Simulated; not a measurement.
## Magnetic state of EuCo2P2 from several starts

Aim: find out whether EuCo2P2 carries moments, and which collinear order costs least.

Program: an electronic-structure code. Level of theory: PBE with U = 6 eV on Eu f; plane-wave spin-polarised DFT, collinear, PAW, self-consistent single point; PAW set soft_1. Results are calculated unless marked as measured.

**What experiment says.**

For EuCo2P2, ThCr2Si2-type body-centred tetragonal (earlier neutron study, 15 K), “NMR studies of the incommensurate helical antiferromagnet EuCo2P2 : determination of the antiferromagnetic propagation vector” (2017, arxiv:1706.06886) quotes earlier work: moment (ordered Eu moment) 6.9 μB [Literature neutron value at 15 K, not the zero-temperature limit].

## Step 1: Set-up

It takes space group I4/mmm (No. 139, tetragonal). The conventional cell has a = 3.782 Å, b = 3.782 Å, c = 10.870 Å, α = 90.00°, β = 90.00°, γ = 90.00°. Eu has 8 P at 3.12 Å and 8 Co at 3.31 Å nearest. Co has 4 P at 2.19 Å and 4 Co at 2.67 Å and 4 Eu at 3.31 Å nearest. P has 4 Co at 2.19 Å and 4 Eu at 3.12 Å nearest. Farther neighbours are not listed.

Structure file:

```cif
data_structure
_symmetry_space_group_name_H-M 'P 1'
_symmetry_Int_Tables_number 1
_cell_length_a 6.0571
_cell_length_b 6.0571
_cell_length_c 6.0571
_cell_angle_alpha 143.622
_cell_angle_beta 143.622
_cell_angle_gamma 52.393
_cell_volume 77.72
loop_
_atom_site_label
_atom_site_type_symbol
_atom_site_fract_x
_atom_site_fract_y
_atom_site_fract_z
_atom_site_occupancy
Eu1 Eu 0.00000 0.00000 0.00000 1
Co2 Co 0.75000 0.25000 0.50000 1
Co3 Co 0.25000 0.75000 0.50000 1
P4 P 0.64790 0.64790 0.00000 1
P5 P 0.35210 0.35210 0.00000 1
```

## Step 2: Start 1: ferro +++

The first start has every moment pointing the same way.

input.yaml reads:

```yaml
crystal:
  lattice:
    - [-1.8907567861, 1.8907567861, 5.4349555715]
    - [1.8907567861, -1.8907567861, 5.4349555715]
    - [1.8907567861, 1.8907567861, -5.4349555715]
  atoms:
    - { symbol: Eu, position: [0.0, 0.0, 0.0], spin: 7.0 }
    - { symbol: Co, position: [0.75, 0.25, 0.5], spin: 2.0 }
    - { symbol: Co, position: [0.25, 0.75, 0.5], spin: 2.0 }
    - { symbol: P, position: [0.64789882, 0.64789882, 0.0] }
    - { symbol: P, position: [0.35210118, 0.35210118, 0.0] }
magnetization:
  spin_polarized: true
kpoints:
  mp_grid: { grid: [12, 12, 12] }
hamiltonian:
  xc: pbe
  hubbard:
    sites: [{ species: Eu, l: f, u_eff: 6.0 }]
    projectors: ortho-atomic
  pseudopotentials: { kind: paw, paw: { folder: soft_1 } }
scf:
  occupations: { method: fermi_dirac, width: 0.05 }
  lower_state_search: "off"
checkpoint:
  write: ground.run
  compress: false
  write_wavefunctions: false
  write_every: 100000
```

Launch:

```bash
> dft run input.yaml --threads 4 --pin off --max-ram 8192MiB --backend cpu --events-out ev --progress --plain --runs-dir out
```

The runs that follow: start 2: antiferro q=(0,1/2,0) +−+−+−; run 3 (antiferro q=(1/2,1/2,1/2) +−+−−+); start 4: antiferro q=(0,0,1/2) +−+−−+; order 5, typed as antiferro q=(1/2,1/2,1/2) +−+−+−; start 6: ferri +−−; ranking; do the couplings give these energies?. Settings of the main run: cutoff 420 eV, 12×12×12 k-mesh, Fermi-Dirac occupations, smearing width 0.05 eV, search for lower states off, start orbitals atoms, PAW set soft 1.

In doubt: warnings of the run leave room for a lower electronic state (in some of the runs), so energies may not be the lowest and differences between runs may mislead; couplings from runs with rigid moments are approximate, which bears on exchange couplings and what follows from them.

What does the calculation give for the largest site moment in that state and net moment a cell in that state?

The site moments add up to 7.80 μB, near the cell's 8.05 μB; the rest lies between the atoms. Of the runs that finished, the ferromagnetic state from the start «ferro +++» lies lowest, with moments up to 6.89 μB, 2.8 meV a magnetic atom below the next, an antiferromagnetic state. 2 of 6 starts lost or turned typed moments, so their energies belong to the state reached, not the one typed.

- lowest state found: ferromagnetic (started as ferro +++)
- largest site moment in that state: 6.89 μB
- net moment a cell in that state: 8.05 μB
- next state: antiferromagnetic, 2.82 meV a magnetic atom higher

A coupling run on the lowest state with moments reads a negative rotation (-0.55 meV a cell at q = (0.33, 0.33, -0.33) of its cell, a point of a coarse mesh), so another order, collinear or not, may lie lower; for orders in the ranking the self-consistent energies outweigh this reading. The couplings rank the orders otherwise than the self-consistent runs; why was not tested.

Computed beside measured:

| quantity | measured | PBE with U = 6 eV on Eu f |
| --- | --- | --- |
| moment (Eu) (μB) | 6.9 | 6.89 (-0.1 %) |

Measured values from arxiv:1706.06886 (2017).

Verdict: The moment is off by -0.1 %. No cell relaxation is part of this session.

Measured cost of this study's runs, whether or not they are used above (PBE+U, spin-polarised, EuCo2P2, cutoff 420 eV), all on 4 threads of Intel Xeon Platinum 8488C (Sapphire Rapids), shared host:

| run | atoms | k-mesh | runs | wall time |
| --- | --- | --- | --- | --- |
| SCF | 5 | 12×12×12 | 2 | 19 to 25 s each |
| SCF | 10 | 12×6×12 | 1 | 2.3 min |
| SCF | 10 | 6×12×12 | 2 | 1.7 to 2.1 min each |
| SCF | 10 | 12×12×6 | 1 | 74 s |
| SCF, exchange couplings and bands, from a saved state | 5 | 12×12×12 | 1 | 5.7 min |

Each time is that of one step. Some steps read the files of earlier runs, which need not all be listed here.

[Logs and program files are shortened in this print: banners, set-up blocks, solver, clock and traceback lines can be left out without a mark of their own.]

[Logs are printed without paths, hosts, clocks, repeated set-up lines and the standing remarks that a program may print on its own settings, such as how far it seeks lower states.]

[Hosts, paths, dates, database ids (printed as entryN), source tags and the programs' standing remarks are cut or masked in the printed files.]

[Where a cell is said to come from a database of computed structures, the database is the Materials Project.]
